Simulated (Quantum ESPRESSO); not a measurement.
## CsBr (Pm-3m): phonon frequency against volume, with a fit

Aim: the Grüneisen parameter and the pressure coefficient of an optical mode of CsBr (Pm-3m).

Method: DFT LDA, scalar-relativistic, plane waves, PseudoDojo norm-conserving pseudopotentials, in Quantum ESPRESSO 7.5.

The database entry behind the starting cell differs from later determinations by our own check (0.1 to 0.3 % short, probably kX units), so it need not match the best structure at ambient conditions.

## Step 1: The relaxed structure

The structure is cubic, space group Pm-3m (No. 221). Conventional cell: a = 4.138 Å, b = 4.138 Å, c = 4.138 Å, α = 90.00°, β = 90.00°, γ = 90.00°. Nearest to Cs lie 8 Br at 3.58 Å. Nearest to Br lie 8 Cs at 3.58 Å. Farther neighbours and most contacts between anions are not listed.

Structure file:

```xyz
2
Lattice="4.1376 0.0000 0.0000 0.0000 4.1376 0.0000 0.0000 0.0000 4.1376" Properties=species:S:1:pos:R:3 pbc="T T T"
Cs    0.0000    0.0000    0.0000
Br    2.0688    2.0688    2.0688
```

This is the cell after its relaxation at this level of theory, not the database cell from which that began.

## Step 2: Runs at several volumes

The relaxed cell is scaled uniformly; in this structure symmetry fixes all atoms, so nothing has to be relaxed anew. Each volume gets a ground state and a response at Γ. The mode followed is the highest one without the macroscopic field, of symmetry T1u; longitudinal polar modes lie higher. Cutoff 53 Ry, k mesh 8×8×8.

From the response at V/V₀ = 0.97:

What it wrote:

```text
[banners, grids, parts of the stress and lines that vanish by symmetry left out]
Program PHONON v.7.5
     Reading xml data from directory:

[...]
Exchange-correlation= PW
                           (   1   4   0   0   0   0   0)
[...]
kinetic-energy cut-off    =      53.0000  Ry
     charge density cut-off    =     212.0000  Ry
     convergence threshold     =      1.0E-18
[...]
Exchange-correlation= PW
                           (   1   4   0   0   0   0   0)
[...]
q = (   0.0000000   0.0000000   0.0000000 )
     49 Sym.Ops. (with q -> -q+G )
     G cutoff =  321.7017  (  24111 G-vectors)     FFT grid: ( 36, 36, 36)
     number of k points=    35
[...]
Mode symmetry, O_h (m-3m)  point group:
[...]
Dielectric constant
[...]
End of electric fields calculation
          Dielectric constant in cartesian axis
          (       3.461880623       0.000000000       0.000000000 )
          (       0.000000000       3.461880623       0.000000000 )
          (       0.000000000       0.000000000       3.461880623 )
          Effective charges (d Force / dE) in cartesian axis without acoustic sum rule applied (asr)
           atom    1  Cs    Mean Z*:        1.33512
      Ex  (        1.33512        0.00000        0.00000 )
      Ey  (        0.00000        1.33512        0.00000 )
      Ez  (        0.00000        0.00000        1.33512 )
           atom    2  Br    Mean Z*:       -1.33653
      Ex  (       -1.33653        0.00000        0.00000 )
      Ey  (        0.00000       -1.33653        0.00000 )
      Ez  (        0.00000        0.00000       -1.33653 )
          Effective charges Sum: Mean:       -0.00140
[...]
Effective charges (d Force / dE) in cartesian axis with asr applied:
           atom    1  Cs    Mean Z*:        1.33582
[...]
atom    2  Br    Mean Z*:       -1.33582
[...]
Representation #   1 modes #   1   2   3
[...]
End of self-consistent calculation
     Convergence has been achieved
     Representation #   2 modes #   4   5   6
[...]
End of self-consistent calculation
     Convergence has been achieved
[...]
Dielectric constant in cartesian axis
          (       3.461880623       0.000000000       0.000000000 )
          (       0.000000000       3.461880623       0.000000000 )
          (       0.000000000       0.000000000       3.461880623 )
          Effective charges (d Force / dE) in cartesian axis without acoustic sum rule applied (asr)
           atom    1  Cs    Mean Z*:        1.33512
      Ex  (        1.33512        0.00000        0.00000 )
      Ey  (        0.00000        1.33512        0.00000 )
      Ez  (        0.00000        0.00000        1.33512 )
           atom    2  Br    Mean Z*:       -1.33653
      Ex  (       -1.33653        0.00000        0.00000 )
      Ey  (        0.00000       -1.33653        0.00000 )
      Ez  (        0.00000        0.00000       -1.33653 )
          Effective charges Sum: Mean:       -0.00140
[...]
Effective charges (d Force / dE) in cartesian axis with asr applied:
           atom    1  Cs    Mean Z*:        1.33582
[...]
atom    2  Br    Mean Z*:       -1.33582
[...]
q = (    0.000000000   0.000000000   0.000000000 )
[...]
freq (    1) =       0.012428 [THz] =       0.414567 [cm-1]
     freq (    2) =       0.012428 [THz] =       0.414567 [cm-1]
     freq (    3) =       0.012428 [THz] =       0.414567 [cm-1]
     freq (    4) =       2.659373 [THz] =      88.707149 [cm-1]
     freq (    5) =       2.659373 [THz] =      88.707149 [cm-1]
     freq (    6) =       2.659373 [THz] =      88.707149 [cm-1]
[...]
Mode symmetry, O_h (m-3m)  point group:
     freq (   1-   3) =          0.4  [cm-1]   --> T_1u G_15  G_4- I
     freq (   4-   6) =         88.7  [cm-1]   --> T_1u G_15  G_4- I

   JOB DONE.
```

One volume, V/V₀ = 1, is held back as a test.

```tsv
V/V₀	volume (Å³/atom)	pressure (GPa)	ω (cm⁻¹)
0.97	34.355	0.70	88.71
1	35.417	0.00	held back
1.03	36.480	-0.58	75.03
```

## Step 3: The fit

The mode Grüneisen parameter is γ = −d ln ω / d ln V.

```tsv
ln(V/V₀)	ln ω
-0.0305	4.4854
0.0296	4.3179
```

A straight line through these points has the slope -2.791, so γ = 2.79; at V/V₀ = 1 it predicts ω = exp(4.4004 + 0.0000) = 81.48 cm⁻¹.

A parabola of pressure against ln V through V/V₀ = 0.97, 1 and 1.03 gives the bulk modulus B = −dP/d ln V = 21.2 GPa at V₀. With ω₀ from the fitted line the pressure coefficient follows as dω/dP = γ ω₀ / B = 2.79 × 81.5 / 21.2 = 10.7 cm⁻¹/GPa.

## Step 4: The run that was held back

What it wrote:

```text
[banners, grids, parts of the stress and lines that vanish by symmetry left out]
[banner, memory and clock lines left out]
Program PHONON v.7.5

[...]
Exchange-correlation= PW
                           (   1   4   0   0   0   0   0)
[...]
(  10 q-points):
[...]
kinetic-energy cut-off    =      53.0000  Ry
     charge density cut-off    =     212.0000  Ry
     convergence threshold     =      1.0E-18
[...]
Exchange-correlation= PW
                           (   1   4   0   0   0   0   0)
[...]
q = (   0.0000000   0.0000000   0.0000000 )
     49 Sym.Ops. (with q -> -q+G )
     G cutoff =  328.3010  (  24885 G-vectors)     FFT grid: ( 40, 40, 40)
     number of k points=    35
[...]
Mode symmetry, O_h (m-3m)  point group:
[...]
Dielectric constant
[...]
End of electric fields calculation
          Dielectric constant in cartesian axis
          (       3.387011276       0.000000000      -0.000000000 )
          (      -0.000000000       3.387011276       0.000000000 )
          (       0.000000000       0.000000000       3.387011276 )
          Effective charges (d Force / dE) in cartesian axis without acoustic sum rule applied (asr)
           atom    1  Cs    Mean Z*:        1.33101
      Ex  (        1.33101       -0.00000        0.00000 )
      Ey  (        0.00000        1.33101       -0.00000 )
      Ez  (       -0.00000        0.00000        1.33101 )
           atom    2  Br    Mean Z*:       -1.33240
      Ex  (       -1.33240        0.00000        0.00000 )
      Ey  (        0.00000       -1.33240       -0.00000 )
[...]
Mode symmetry, C_4v (4mm)  point group:
[...]
Representation #   1 mode #   1
[...]
Convergence has been achieved
     Representation #   2 mode #   2
[...]
Convergence has been achieved
     Representation #   3 modes #   3   4
[...]
Convergence has been achieved
     Representation #   4 modes #   5   6
[...]
Convergence has been achieved
[...]
q = (    0.250000000  -0.500000000  -0.500000000 )
[...]
freq (    5) =       2.713433 [THz] =      90.510381 [cm-1]
     freq (    6) =       2.713433 [THz] =      90.510381 [cm-1]
[...]
Mode symmetry, C_4v (4mm)  point group:
     freq (   1-   1) =         54.3  [cm-1]   --> A_1  G_1 D_1
     freq (   2-   3) =         55.8  [cm-1]   --> E    G_5 D_5
     freq (   4-   4) =         77.9  [cm-1]   --> B_2  G_4 D_2'
     freq (   5-   6) =         90.5  [cm-1]   --> E    G_5 D_5
[...]
Mode symmetry, O_h (m-3m)  point group:
[...]
Representation #   1 modes #   1   2   3
[...]
End of self-consistent calculation
     Convergence has been achieved
     Representation #   2 modes #   4   5   6
[...]
End of self-consistent calculation
     Convergence has been achieved
[...]
q = (   -0.500000000  -0.500000000  -0.500000000 )
[...]
freq (    1) =       1.878168 [THz] =      62.648947 [cm-1]
     freq (    2) =       1.878168 [THz] =      62.648947 [cm-1]
     freq (    3) =       1.878168 [THz] =      62.648947 [cm-1]
     freq (    4) =       2.604158 [THz] =      86.865362 [cm-1]
     freq (    5) =       2.604158 [THz] =      86.865362 [cm-1]
     freq (    6) =       2.604158 [THz] =      86.865362 [cm-1]
[...]
Mode symmetry, O_h (m-3m)  point group:
     freq (   1-   3) =         62.6  [cm-1]   --> T_1u G_15  G_4-
     freq (   4-   6) =         86.9  [cm-1]   --> T_2g G_25' G_5+
```

It gives 81.73 cm⁻¹ against the predicted 81.48 cm⁻¹, a miss of 0.2 cm⁻¹.

## Step 5: Summary of results

| Item | Value |
| --- | --- |
| mode Grüneisen parameter | 2.791 |
| bulk modulus | 21.2 GPa |
| pressure coefficient | 10.7 cm⁻¹/GPa |

In words: The highest optical mode of CsBr (Pm-3m) without the LO-TO term stiffens by 10.7 cm⁻¹ a GPa near the relaxed volume, with γ = 2.79. The power law meets all 3 runs within 0.31 %; between neighbouring volumes γ runs from 2.69 to 2.89. Such a coefficient turns a measured shift of this mode into a hydrostatic stress; uniaxial or biaxial stress splits the mode and needs deformation potentials. These are harmonic values at zero temperature for the structure held cubic, which a run at Γ can't show to be stable; the bulk modulus rests on three points.

Wall times in the study that this comes from, which may hold more runs than are used here (LDA, CsBr, 2 atoms, k-mesh 8×8×8, cutoff 53 Ry), all on 4 MPI ranks of Arm Neoverse V1, shared host:

| program | run | q-mesh | runs | wall time |
| --- | --- | --- | --- | --- |
| Quantum ESPRESSO's pw.x | SCF | – | 3 | 6.8 to 7.8 s each |
| Quantum ESPRESSO's ph.x | phonons by linear response | 4×4×4 | 1 | 38 min |
| Quantum ESPRESSO's ph.x | phonons by linear response | – | 2 | 82 s to 1.7 min each |

Each time is that of one step. Some steps read the files of earlier runs, which need not all be listed here.

[Host names and launcher messages were left out of these logs when they were recorded.]

[Logs are printed without paths, hosts, clocks, repeated set-up lines and the standing remarks that a program may print on its own settings, such as how far it seeks lower states.]

[Hosts, paths, dates, database ids (printed as entryN), source tags and the programs' standing remarks are cut or masked in the printed files.]
